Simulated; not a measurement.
**The antisite Mg_V in LiMgVO4 (Cmcm) at charge −2**

Wanted: the geometry of Mg_V at charge −2 in LiMgVO4 (Cmcm), and the states that it brings. We take a cell of 56 host atoms with 1 V taken out and 1 Mg put in.

Method: plane-wave PAW DFT, PBEsol; relaxation and single points of a defect supercell at fixed charge in a uniform background.

## Step 1: Starting point

The cell holds 56 atoms: 8 Li, 9 Mg, 7 V and 32 O. Its edges and angles: a = 10.594 Å, b = 8.385 Å, c = 10.248 Å, α = 68.5°, β = 47.4°, γ = 64.1°. It derives from LiMgVO4 (space group Cmcm). Nearest the centre at fractional (0.698, 0.552, 0.448): Mg23 at 0.00 Å, O39 at 1.68 Å, O44 at 1.68 Å, O52 at 1.75 Å, O31 at 1.75 Å, Li7 at 2.64 Å, Li2 at 3.12 Å, Li3 at 3.12 Å. The cell carries charge −2.

Known beforehand: the electronic dielectric constant, (3.63, 3.69, 3.60), and the static one, (12.15, 8.58, 7.38), from a response run on this crystal (DFPT, PBEsol) at that run's own cell.

The cell's shortest repeat is 8.4 Å.

Spin is on, and the cell's moment is fixed at 1 μB.

## Step 2: Relaxation, PBEsol

Random displacements of about 0.05 Å break the site symmetry at the start, so that the relaxation can reach a distorted minimum if there is one. Forces are taken at one point at (¼, ¼, ¼). The cell holds 2 electrons more than the neutral one, with a uniform background that keeps it neutral on the whole. The electron count is odd, so at least one spin is unpaired; this run locks the moment at 1 μB.

File qm2_M1.relax/input.yaml:

```yaml
crystal:
  lattice:
    - [0.0, 8.5717248, 6.22503206]
    - [5.61714234, 0.0, 6.22503206]
    - [5.61714234, 8.5717248, 0.0]
  atoms:
    - { symbol: Li, position: [0.4561773, 0.2938227, 0.2061773] }
    - { symbol: Li, position: [0.4561773, 0.2938227, 0.7061773] }
    - { symbol: Li, position: [0.9561773, 0.7938227, 0.2061773] }
    - { symbol: Li, position: [0.9561773, 0.7938227, 0.7061773] }
    - { symbol: Li, position: [0.0438227, 0.2061773, 0.2938227] }
    - { symbol: Li, position: [0.0438227, 0.2061773, 0.7938227] }
    - { symbol: Li, position: [0.5438227, 0.7061773, 0.2938227] }
    - { symbol: Li, position: [0.5438227, 0.7061773, 0.7938227] }
    - { symbol: Mg, position: [0.0, 0.5, 0.0] }
    - { symbol: Mg, position: [0.0, 0.5, 0.5] }
    - { symbol: Mg, position: [0.5, 0.0, 0.0] }
    - { symbol: Mg, position: [0.5, 0.0, 0.5] }
    - { symbol: Mg, position: [0.25, 0.75, 0.25] }
    - { symbol: Mg, position: [0.25, 0.75, 0.75] }
    - { symbol: Mg, position: [0.75, 0.25, 0.25] }
    - { symbol: Mg, position: [0.75, 0.25, 0.75] }
    - { symbol: V, position: [0.30234376, 0.44765624, 0.05234376] }
    - { symbol: V, position: [0.30234376, 0.44765624, 0.55234376] }
    - { symbol: V, position: [0.80234376, 0.94765624, 0.05234376] }
    - { symbol: V, position: [0.80234376, 0.94765624, 0.55234376] }
    - { symbol: V, position: [0.19765624, 0.05234376, 0.44765624] }
    - { symbol: V, position: [0.19765624, 0.05234376, 0.94765624] }
    - { symbol: V, position: [0.69765624, 0.55234376, 0.44765624] }
    - { symbol: V, position: [0.69765624, 0.55234376, 0.94765624] }
    - { symbol: O, position: [0.35567399, 0.61446977, 0.38553023] }
    - { symbol: O, position: [0.35567399, 0.61446977, 0.88553023] }
    - { symbol: O, position: [0.85567399, 0.11446977, 0.38553023] }
    - { symbol: O, position: [0.85567399, 0.11446977, 0.88553023] }
    - { symbol: O, position: [0.25754378, 0.99245622, 0.26235582] }
    - { symbol: O, position: [0.25754378, 0.99245622, 0.76235582] }
    - { symbol: O, position: [0.75754378, 0.49245622, 0.26235582] }
    - { symbol: O, position: [0.75754378, 0.49245622, 0.76235582] }
    - { symbol: O, position: [0.24245622, 0.50754378, 0.23764418] }
    - { symbol: O, position: [0.24245622, 0.50754378, 0.73764418] }
    - { symbol: O, position: [0.74245622, 0.00754378, 0.23764418] }
    - { symbol: O, position: [0.74245622, 0.00754378, 0.73764418] }
    - { symbol: O, position: [0.36446977, 0.10567399, 0.39432601] }
    - { symbol: O, position: [0.36446977, 0.10567399, 0.89432601] }
    - { symbol: O, position: [0.86446977, 0.60567399, 0.39432601] }
    - { symbol: O, position: [0.86446977, 0.60567399, 0.89432601] }
    - { symbol: O, position: [0.14432601, 0.88553023, 0.11446977] }
    - { symbol: O, position: [0.14432601, 0.88553023, 0.61446977] }
    - { symbol: O, position: [0.64432601, 0.38553023, 0.11446977] }
    - { symbol: O, position: [0.64432601, 0.38553023, 0.61446977] }
    - { symbol: O, position: [0.48764418, 0.26235582, 0.49245622] }
    - { symbol: O, position: [0.48764418, 0.26235582, 0.99245622] }
    - { symbol: O, position: [0.98764418, 0.76235582, 0.49245622] }
    - { symbol: O, position: [0.98764418, 0.76235582, 0.99245622] }
    - { symbol: O, position: [0.01235582, 0.23764418, 0.00754378] }
    - { symbol: O, position: [0.01235582, 0.23764418, 0.50754378] }
    - { symbol: O, position: [0.51235582, 0.73764418, 0.00754378] }
    - { symbol: O, position: [0.51235582, 0.73764418, 0.50754378] }
    - { symbol: O, position: [0.13553023, 0.39432601, 0.10567399] }
    - { symbol: O, position: [0.13553023, 0.39432601, 0.60567399] }
    - { symbol: O, position: [0.63553023, 0.89432601, 0.10567399] }
    - { symbol: O, position: [0.63553023, 0.89432601, 0.60567399] }
  supercell: [1, 1, 1]
  defects: [{ substitution: { at: 22, symbol: Mg } }]
total_charge: -2
basis:
  ecutwfc: 420
  xc_grid: 2
hamiltonian:
  xc: pbesol
kpoints:
  mp_grid: { grid: [1, 1, 1], shift: [0.25, 0.25, 0.25] }
magnetization:
  spin_polarized: true
  initial_magnetization: 1
  spin_locking: { lock_magnetization: hard }
scf:
  occupations: { method: fixed }
  max_iter: 60
output:
  forces: true
  charged_corrections: { epsilon: [3.63, 3.69, 3.6], static_epsilon: [12.15, 8.58, 7.38] }
relax:
  f_tol: 0.02
  max_steps: 80
  random_displacement: { amplitude: 0.05, seed: 8362 }
checkpoint:
  write: "../qm2_M1.relax.run"
  compress: false
  write_wavefunctions: true
  write_every: 100000
```

The run is started by

```sh
$ dft run input.yaml --threads 4 --pin off --max-ram 7536MiB --backend cpu --events-out ev --progress --plain --runs-dir out
```

Numbers of over 12 decimals in the logs are rounded to 6 here.

Log:

```text
[... repeated set-up lines and file paths are left out, and long positions are rounded to six places ...]
Engine: dft, aarch64-unknown-linux-gnu
Pseudopotentials: kind: paw
Pseudopotential: Li, paw, valence charge 3, recommended cutoff 420 eV (normal), Li.paw
Pseudopotential: Mg, paw, valence charge 10, recommended cutoff 420 eV (normal), Mg.paw
Pseudopotential: V, paw, valence charge 13, recommended cutoff 420 eV (normal), V.paw
Pseudopotential: O, paw, valence charge 6, recommended cutoff 420 eV (normal), O.paw
Functional definition: PBEsol
  exchange = pbesol_x
  correlation = pbesol_c
Crystal: 56 atoms, lattice volume = 599.453 Å³
Basis set: ecut = 420 eV, 11639 PW (Γ), exchange–correlation on 144×120×144 points (8 copies of the dense FFT grid, shifted against one another)
Bands: 256, of which v1, the nominal top of the filled ones, is band 200 counted from 1 (199 counted from 0)
Symmetry: 1 space group operations
k-points: 1
Non-local potential: Li, projectors of the file, l = 0: 3, l = 1: 2, l = 2: 1
Non-local potential: Mg, projectors of the file, l = 0: 3, l = 1: 2, l = 2: 1
Non-local potential: V, projectors of the file, l = 0: 3, l = 1: 2, l = 2: 3, l = 3: 1
Non-local potential: O, projectors of the file, l = 0: 2, l = 1: 2, l = 2: 1
PAW form: soft (Blöchl's): semilocal exchange-correlation on the pseudo side does not see the compensation charge
PAW frozen core: Mg, regenerated for the run's functional, and the local potential with it (the file was generated under x = pbe(κ = 0.804, μ = 0.219515), c = pbe(β = 0.066725))
PAW frozen core: V, regenerated for the run's functional, and the local potential with it (the file was generated under x = pbe(κ = 0.804, μ = 0.219515), c = pbe(β = 0.066725))
PAW frozen core: O, regenerated for the run's functional, and the local potential with it (the file was generated under x = pbe(κ = 0.804, μ = 0.219515), c = pbe(β = 0.066725))
PAW one-centre angular grid: Li, 110 points (default); XC on 64 Gauss nodes
PAW one-centre angular grid: Mg, 110 points (default); XC on 64 Gauss nodes
PAW one-centre angular grid: V, 590 points (default); XC on 64 Gauss nodes
PAW one-centre angular grid: O, 110 points (default); XC on 64 Gauss nodes
Initial density: superposition of atomic densities (chi_scale 0.1, normalization cell, long waves kept (reshape's long-wave potential 0.07 eV rms))
Starting moments: Σ|m| = 1 μB on 56 of 56 sites
Initial wavefunctions: pseudopotential atomic-orbital guess
Functional: x = pbesol(κ = 0.804, μ = 0.123457), c = pbesol(β = 0.046)
SCF iter   1: F=—  HF=-57020.383718 eV  |F-HF|=—  |Δ(HF+E_count)|=         —  Δρ=3.91e-2 (↑3.67e-2 ↓3.91e-2)  dr2=3.67e1  dr2_m=3.55e-1  M=1.000 μB ∫|m|=1.041 μB  β_m=0.30  ethr=3.10e-3  ⟨swp⟩=4.0  Hψ=1606  notcnv=0  defer=92
preconditioner: auto → Resta (q_TF=auto, 2.549 Å⁻¹)  ε∞=5.3  [insulator: Δε(μ)=0.152 eV  Ē_g=11.638 eV  n_scr=174 (ndim 8)  ℏωp=24.2 eV  f_vac=0.000  ε∞_Penn≈5.3]
spin=Collinear: Resta preconditioning applied to the charge; magnetization (m = ρ↑ − ρ↓) channel mixes plain (no charge-response kernel on spin).
SCF iter   2: F=—  HF=-57016.329285 eV  |F-HF|=—  |Δ(HF+E_count)|=    4.05e0  Δρ=3.19e-2 (↑2.34e-2 ↓3.19e-2)  dr2=1.59e1  dr2_m=6.67e-1  M=1.000 μB ∫|m|=1.086 μB  β_m=0.36  ethr=3.10e-3  ⟨swp⟩=2.0  Hψ=743  notcnv=0  defer=97
SCF iter   3: F=—  HF=-57015.145344 eV  |F-HF|=—  |Δ(HF+E_count)|=    1.18e0  Δρ=2.66e-2 (↑1.61e-2 ↓2.66e-2)  dr2=9.82e0  dr2_m=5.34e-1  M=1.000 μB ∫|m|=1.095 μB  β_m=0.43  ethr=3.10e-3  ⟨swp⟩=2.0  Hψ=744  notcnv=0  defer=99
SCF iter   4: F=—  HF=-57014.446733 eV  |F-HF|=—  |Δ(HF+E_count)|=   6.99e-1  Δρ=2.31e-2 (↑1.16e-2 ↓2.31e-2)  dr2=7.08e0  dr2_m=4.22e-1  M=1.000 μB ∫|m|=1.123 μB  β_m=0.36  ethr=2.46e-3  ⟨swp⟩=2.0  Hψ=626  notcnv=0  defer=100
SCF iter   5: F=—  HF=-57013.762239 eV  |F-HF|=—  |Δ(HF+E_count)|=   6.84e-1  Δρ=1.47e-2 (↑3.74e-3 ↓1.47e-2)  dr2=1.97e0  dr2_m=2.65e-1  M=1.000 μB ∫|m|=1.144 μB  β_m=0.44  ethr=1.77e-3  ⟨swp⟩=2.0  Hψ=653  notcnv=0  defer=104
SCF iter   6: F=—  HF=-57013.701763 eV  |F-HF|=—  |Δ(HF+E_count)|=   6.05e-2  Δρ=1.13e-2 (↑2.44e-3 ↓1.13e-2)  dr2=1.17e0  dr2_m=1.54e-1  M=1.000 μB ∫|m|=1.131 μB  β_m=0.42  ethr=4.94e-4  ⟨swp⟩=2.0  Hψ=521  notcnv=0  defer=109
SCF iter   7: F=—  HF=-57013.670446 eV  |F-HF|=—  |Δ(HF+E_count)|=   3.13e-2  Δρ=6.50e-3 (↑1.50e-3 ↓6.50e-3)  dr2=3.58e-1  dr2_m=5.25e-2  M=1.000 μB ∫|m|=1.134 μB  β_m=0.50  ethr=2.93e-4  ⟨swp⟩=2.0  Hψ=538  notcnv=0  defer=108
SCF iter   8: F=—  HF=-57013.671063 eV  |F-HF|=—  |Δ(HF+E_count)|=   6.17e-4  Δρ=3.30e-3 (↑9.53e-4 ↓3.30e-3)  dr2=1.06e-1  dr2_m=1.43e-2  M=1.000 μB ∫|m|=1.141 μB  β_m=0.50  ethr=8.97e-5  ⟨swp⟩=2.5  Hψ=422  notcnv=0  defer=109
SCF iter   9: F=—  HF=-57013.670159 eV  |F-HF|=—  |Δ(HF+E_count)|=   9.05e-4  Δρ=2.24e-3 (↑4.60e-4 ↓2.24e-3)  dr2=4.11e-2  dr2_m=6.85e-3  M=1.000 μB ∫|m|=1.144 μB  β_m=0.48  ethr=2.65e-5  ⟨swp⟩=3.0  Hψ=575  notcnv=0  defer=109
SCF iter  10: F=—  HF=-57013.670187 eV  |F-HF|=—  |Δ(HF+E_count)|=   2.84e-5  Δρ=2.71e-3 (↑3.12e-4 ↓2.71e-3)  dr2=5.54e-2  dr2_m=1.05e-2  M=1.000 μB ∫|m|=1.145 μB  β_m=0.45  ethr=1.03e-5  ⟨swp⟩=2.5  Hψ=414  notcnv=0  defer=109
SCF iter  11: F=—  HF=-57013.670032 eV  |F-HF|=—  |Δ(HF+E_count)|=   1.55e-4  Δρ=2.04e-3 (↑1.19e-4 ↓2.04e-3)  dr2=3.27e-2  dr2_m=5.86e-3  M=1.000 μB ∫|m|=1.145 μB  β_m=0.60  ethr=1.03e-5  ⟨swp⟩=2.0  Hψ=411  notcnv=0  defer=109
SCF iter  12: F=—  HF=-57013.669939 eV  |F-HF|=—  |Δ(HF+E_count)|=   9.31e-5  Δρ=1.05e-3 (↑1.47e-4 ↓1.05e-3)  dr2=9.08e-3  dr2_m=1.42e-3  M=1.000 μB ∫|m|=1.145 μB  β_m=0.45  ethr=8.18e-6  ⟨swp⟩=1.0  Hψ=407  notcnv=0  defer=105
SCF iter  13: F=—  HF=-57013.670637 eV  |F-HF|=—  |Δ(HF+E_count)|=   6.98e-4  Δρ=7.12e-4 (↑4.86e-5 ↓7.12e-4)  dr2=3.99e-3  dr2_m=6.79e-4  M=1.000 μB ∫|m|=1.145 μB  β_m=0.65  ethr=2.28e-6  ⟨swp⟩=1.0  Hψ=512  notcnv=0  defer=105
SCF iter  14: F=—  HF=-57013.670647 eV  |F-HF|=—  |Δ(HF+E_count)|=   1.09e-5  Δρ=6.13e-4 (↑6.24e-5 ↓6.13e-4)  dr2=3.15e-3  dr2_m=5.01e-4  M=1.000 μB ∫|m|=1.145 μB  β_m=0.46  ethr=1.00e-6  ⟨swp⟩=1.0  Hψ=407  notcnv=0  defer=105
SCF iter  15: F=—  HF=-57013.670616 eV  |F-HF|=—  |Δ(HF+E_count)|=   3.19e-5  Δρ=3.06e-4 (↑2.53e-5 ↓3.06e-4)  dr2=7.72e-4  dr2_m=1.26e-4  M=1.000 μB ∫|m|=1.145 μB  β_m=0.40  ethr=7.89e-7  ⟨swp⟩=1.0  Hψ=407  notcnv=0  defer=105
SCF iter  16: F=—  HF=-57013.670606 eV  |F-HF|=—  |Δ(HF+E_count)|=   9.40e-6  Δρ=7.15e-5 (↑1.17e-5 ↓7.15e-5)  dr2=4.44e-5  dr2_m=6.79e-6  M=1.000 μB ∫|m|=1.144 μB  β_m=0.37  ethr=1.94e-7  ⟨swp⟩=1.0  Hψ=407  notcnv=0  defer=105
[...]
SCF iter   4: F=—  HF=-57018.001753 eV  |F-HF|=—  |Δ(HF+E_count)|=   1.44e-2  Δρ=7.32e-4 (↑1.95e-4 ↓7.32e-4)  dr2=4.64e-3  dr2_m=7.83e-4  M=1.000 μB ∫|m|=1.114 μB  β_m=0.54  ethr=1.20e-4  ⟨swp⟩=1.0  Hψ=481  notcnv=0  defer=90
SCF iter   5: F=—  HF=-57018.002721 eV  |F-HF|=—  |Δ(HF+E_count)|=   9.68e-4  Δρ=4.08e-3 (↑8.24e-5 ↓4.08e-3)  dr2=1.42e-1  dr2_m=2.30e-2  M=1.000 μB ∫|m|=1.116 μB  β_m=0.54  ethr=1.16e-6  ⟨swp⟩=2.0  Hψ=622  notcnv=0  defer=90
SCF iter   6: F=—  HF=-57018.002386 eV  |F-HF|=—  |Δ(HF+E_count)|=   3.35e-4  Δρ=3.40e-3 (↑5.86e-5 ↓3.40e-3)  dr2=9.83e-2  dr2_m=1.59e-2  M=1.000 μB ∫|m|=1.116 μB  β_m=0.39  ethr=1.16e-6  ⟨swp⟩=1.0  Hψ=422  notcnv=0  defer=90
SCF iter   7: F=—  HF=-57018.001942 eV  |F-HF|=—  |Δ(HF+E_count)|=   4.44e-4  Δρ=2.27e-3 (↑1.92e-5 ↓2.27e-3)  dr2=4.39e-2  dr2_m=7.08e-3  M=1.000 μB ∫|m|=1.115 μB  β_m=0.29  ethr=1.16e-6  ⟨swp⟩=1.0  Hψ=422  notcnv=0  defer=90
SCF iter   8: F=—  HF=-57018.001628 eV  |F-HF|=—  |Δ(HF+E_count)|=   3.14e-4  Δρ=7.30e-4 (↑1.13e-5 ↓7.30e-4)  dr2=4.64e-3  dr2_m=7.34e-4  M=1.000 μB ∫|m|=1.114 μB  β_m=0.25  ethr=1.16e-6  ⟨swp⟩=1.0  Hψ=422  notcnv=0  defer=90
SCF iter   9: F=—  HF=-57018.001606 eV  |F-HF|=—  |Δ(HF+E_count)|=   2.20e-5  Δρ=3.62e-4 (↑1.03e-5 ↓3.62e-4)  dr2=1.17e-3  dr2_m=1.77e-4  M=1.000 μB ∫|m|=1.114 μB  β_m=0.23  ethr=1.16e-6  ⟨swp⟩=1.0  Hψ=422  notcnv=0  defer=90
SCF iter  10: F=—  HF=-57018.001572 eV  |F-HF|=—  |Δ(HF+E_count)|=   3.42e-5  Δρ=8.87e-5 (↑7.59e-6 ↓8.87e-5)  dr2=5.63e-5  dr2_m=1.16e-5  M=1.000 μB ∫|m|=1.114 μB  β_m=0.62  ethr=2.92e-7  ⟨swp⟩=1.0  Hψ=422  notcnv=0  defer=90
SCF iter  11: F=—  HF=-57018.002378 eV  |F-HF|=—  |Δ(HF+E_count)|=   8.06e-4  Δρ=1.81e-4 (↑3.90e-6 ↓1.81e-4)  dr2=2.75e-4  dr2_m=4.49e-5  M=1.000 μB ∫|m|=1.115 μB  β_m=0.62  ethr=1.41e-8  ⟨swp⟩=1.0  Hψ=422  notcnv=0  defer=90
SCF iter  12: F=—  HF=-57018.002376 eV  |F-HF|=—  |Δ(HF+E_count)|=   1.89e-6  Δρ=4.90e-5 (↑2.61e-6 ↓4.90e-5)  dr2=2.09e-5  dr2_m=3.24e-6  M=1.000 μB ∫|m|=1.115 μB  β_m=0.44  ethr=1.41e-8  ⟨swp⟩=1.0  Hψ=422  notcnv=0  defer=90
SCF iter  13: F=—  HF=-57018.002376 eV  |F-HF|=—  |Δ(HF+E_count)|=   1.17e-7  Δρ=2.97e-5 (↑1.23e-6 ↓2.97e-5)  dr2=7.57e-6  dr2_m=1.19e-6  M=1.000 μB ∫|m|=1.115 μB  β_m=0.36  ethr=5.23e-9  ⟨swp⟩=1.0  Hψ=422  notcnv=0  defer=90
SCF iter  14: F=—  HF=-57018.002376 eV  |F-HF|=—  |Δ(HF+E_count)|=   5.68e-8  Δρ=3.77e-6 (↑4.51e-7 ↓3.77e-6)  dr2=1.11e-7  dr2_m=1.81e-8  M=1.000 μB ∫|m|=1.115 μB  β_m=0.68  ethr=1.90e-9  ⟨swp⟩=1.0  Hψ=422  notcnv=0  defer=90
SCF iter  15: F=-57018.002376 eV  HF=-57018.002376 eV  |F-HF|=1.19e-8  |Δ(HF+E_count)|=  9.46e-10  Δρ=7.10e-7 (↑7.09e-7 ↓7.10e-7)  dr2=1.32e-8  dr2_m=3.20e-10  M=1.000 μB ∫|m|=1.115 μB  ethr=2.51e-11  ⟨swp⟩=3.0  Hψ=953  notcnv=0
SCF 14 converged in 15 iterations: F = -57018.002376 eV  dr2 = 1.32e-8
relax step  14: F+E_penalty+E_count = -57018.00237593 eV  Δ(F+E_penalty+E_count) = -3.893e-4 eV  max|allowed force component| = 1.480e-2 eV/Å  Δτ_max = 0.0163 Å  (15 SCF iters, accepted)
NSCF: frozen V_eff on 1 k-points
the band table was solved once a step of the walk had ended and its energy, with any forces and stress, was formed, with the checks that follow a solve (2123 applications of the Hamiltonian). They found nothing against the state; [...]
SCF converged after 15 iterations
Stability checked in part: among states of this total moment the steps that led to this state did not find it unstable. No probe was made; neither looks for a lower state of another moment (fixed_total_moment; see scf.lower_state_search)
Magnetization: 1.0000 μB (200.0000 up, 199.0000 down)
Absolute magnetization: 1.1161 μB (∫|ρ↑−ρ↓|, with the PAW one-centre terms)
Spin contamination: 0.0045 ħ² per cell (⟨S²⟩ above its minimum at these occupations)
Per-site moments (μB) at R_I (Å): [(9.85305319194621e-5, 0.780686), (-0.000692451, 0.751957), (-0.000798576, 0.750501), [... 53 left out ...]
Free energy (F): -57018.002376 eV
Harris-Foulkes:  -57018.002376 eV  (|F-HF|=1.19e-8)
Internal energy: -57018.002376 eV  (E = F + TS)
E sigma→0 (E₀):  -57018.002376 eV
Fermi energy:    6.171694 (↑ 5.610815, ↓ 6.171694) eV
--- Per-component energies (eV) ---
  E_band       = -5900.812311
  E_kinetic    = 8863.401248
  E_local      = -36418.372251  (includes V_loc(G=0)·N_el)
  E_nonlocal   = 1805.836693
  E_hartree    = 13651.054537
  E_xc         = -3609.768719
  E_vxc        = -4628.364405  (∫ρ·V_xc dr)
  E_paw        = -15149.739107  (= ΣΔE_a)
  E_vpaw       = -2825.505459  (= ΣTr[D̂ρ^β])
  E_aug_tail   = 0.080802  (compensation charges beyond the density's cutoff)
  E_ewald      = -26163.202307
  E_core_change = 2.706727  (= ΣΔE_core)
  E_smearing   = -0.000000  (= −TS)
  E_closure    = -0.000000  (closes the sum)
  E_deformation_potential = -30.929973  (in the stress; not in F)
  Σ components = -57018.002376   (vs F -57018.002376, Δ=0.00e0)
--- Forces (eV/Å), atoms counted from 1 ---
  atom   1  Li    -0.00539472    -0.00311169    -0.00058440
  atom   2  Li     0.00651520     0.00434839     0.00904728
  atom   3  Li     0.01229362     0.00046828     0.00420312
  [... 1 atom left out ...]
  atom   5  Li    -0.00454739     0.00062045     0.00539509
  [... 1 atom left out ...]
  atom   7  Li    -0.00021085    -0.00149491     0.00017735
  atom   8  Li     0.00097799    -0.00283881    -0.00113299
  [... 14 atoms left out ...]
  atom  23  Mg    -0.00304661    -0.00153842    -0.01120949
  [... 7 atoms left out ...]
  atom  31  O      0.00005314     0.00415919     0.00011434
  [... 7 atoms left out ...]
  atom  39  O     -0.00602779     0.00359827     0.00054970
  [... 4 atoms left out ...]
  atom  44  O     -0.00227318    -0.00481748    -0.00840607
  [... 7 atoms left out ...]
  atom  52  O      0.00051448    -0.00056098     0.00302431
  [... 4 atoms left out ...]
  max |Σ_I F_I| component: 1.22e-5 eV/Å
--- Charged-cell corrections in eV (Makov–Payne, q = -2.000 e, ε = [12.150, 8.580, 7.380]) ---
  F (periodic)     = -57018.002376  (uncorrected; the corrections below are reported, never added to it)
  E_corr1          = +1.066977  (monopole, q²α_M/2ε̄L, of the cell on which ε is isotropic)
  F Makov-Payne    = -57016.935399  (F + E_corr1; no measured alignment; for a localised charge, not one spread in a band: unchecked)
  no potential alignment in this run, which stands beside a crystal: run the host's input off dft write-host-input, and read the two finished runs by dft place-levels (neither reads a slab, a wire or a sheet, whose cell leaves a vacuum)
--- Band table (eV) ---
  k-point 0 ↑: bands = ["-67.1111", "-67.1101", "-66.7423", "-66.7307", [... 248 left out ...] "15.5703", "15.7761", "15.9860", "16.0699"]
  k-point 0 ↓: bands = ["-67.1111", "-67.1101", "-66.7422", "-66.7307", [... 248 left out ...] "15.5789", "15.7811", "15.9994", "16.0801"]
--- Relaxed structure (14 steps of the walk, 14 accepted, 0 SCFs on fresh bases) ---
  F+E_penalty+E_count = -57018.00237593 eV   max|allowed force component| = 1.480e-2 eV/Å
  atoms:
    - { symbol: Li, position: [0.458976, 0.292379, 0.204052] }
    - { symbol: Li, position: [0.462319, 0.291002, 0.703072] }
    - { symbol: Li, position: [0.960521, 0.791148, 0.203070] }
    [... 1 atom left out ...]
    - { symbol: Li, position: [-0.052605, 0.297446, 0.345440] }
    [... 1 atom left out ...]
    - { symbol: Li, position: [0.551372, 0.697881, 0.302313] }
    - { symbol: Li, position: [0.547127, 0.700293, 0.789871] }
    [... 14 atoms left out ...]
    - { symbol: Mg, position: [0.684557, 0.567134, 0.458737] }
    [... 7 atoms left out ...]
    - { symbol: O, position: [0.764766, 0.485775, 0.252892] }
    [... 7 atoms left out ...]
    - { symbol: O, position: [0.891148, 0.609429, 0.381047] }
    [... 4 atoms left out ...]
    - { symbol: O, position: [0.648258, 0.357383, 0.624785] }
    [... 7 atoms left out ...]
    - { symbol: O, position: [0.486537, 0.762951, 0.508152] }
    [... 4 atoms left out ...]
```

It took 5.2 min on 4 threads of Arm Neoverse V1, shared host; peak memory 2 GiB.

Relaxation path:

```csv
step,energy less that of the first step (eV),largest force component (eV/Å)
1,0.0000,6.1301
2,-2.8375,3.3497
3,-4.1546,0.6660
4,-4.1712,0.2654
5,-4.2673,0.1052
6,-4.2758,0.0511
7,-4.2847,0.0983
8,-4.2956,0.1948
9,-4.3065,0.1876
10,-4.3127,0.1878
11,-4.3266,0.1889
12,-4.3266,0.0815
13,-4.3314,0.0249
14,-4.3318,0.0148
```

The atoms that moved most (Å, from the sites as typed, ahead of the random displacement, the mean shift of all atoms taken out):

```csv
atom,dx,dy,dz,length
Li5,0.799,-0.387,-0.030,0.888
O52,0.142,-0.219,-0.002,0.261
O39,-0.057,0.112,0.191,0.229
O44,-0.104,0.119,-0.149,0.218
Mg23,0.141,-0.020,0.012,0.143
Li7,-0.003,0.135,-0.003,0.135
O29,-0.100,0.080,-0.001,0.128
O33,-0.055,0.066,0.055,0.101
```

The largest force component ends at 0.0148 eV/Å, within the tolerance of 0.02 eV/Å. The energy fell by 4.33 eV, counted from the randomly displaced start.

Neighbours of Mg23 at the end:

```csv
atom,distance (Å)
O52,1.876
O44,1.909
O39,1.913
O31,1.940
Li7,2.487
Li5,2.505
Li8,3.092
Li2,3.113
Li3,3.122
```

[end of part 1 of 2]

[Logs are printed without paths, hosts, clocks, repeated set-up lines and the standing remarks that a program may print on its own settings, such as how far it seeks lower states.]

[Hosts, paths, dates, database ids (printed as entryN), source tags and the programs' standing remarks are cut or masked in the printed files.]

[A defect's name tells the site on which it was built; relaxed atoms can leave that site.]

[For some hosts the program warned that the k-mesh of the response run may be too coarse for force constants and the static dielectric constant; such warnings are not shown here.]
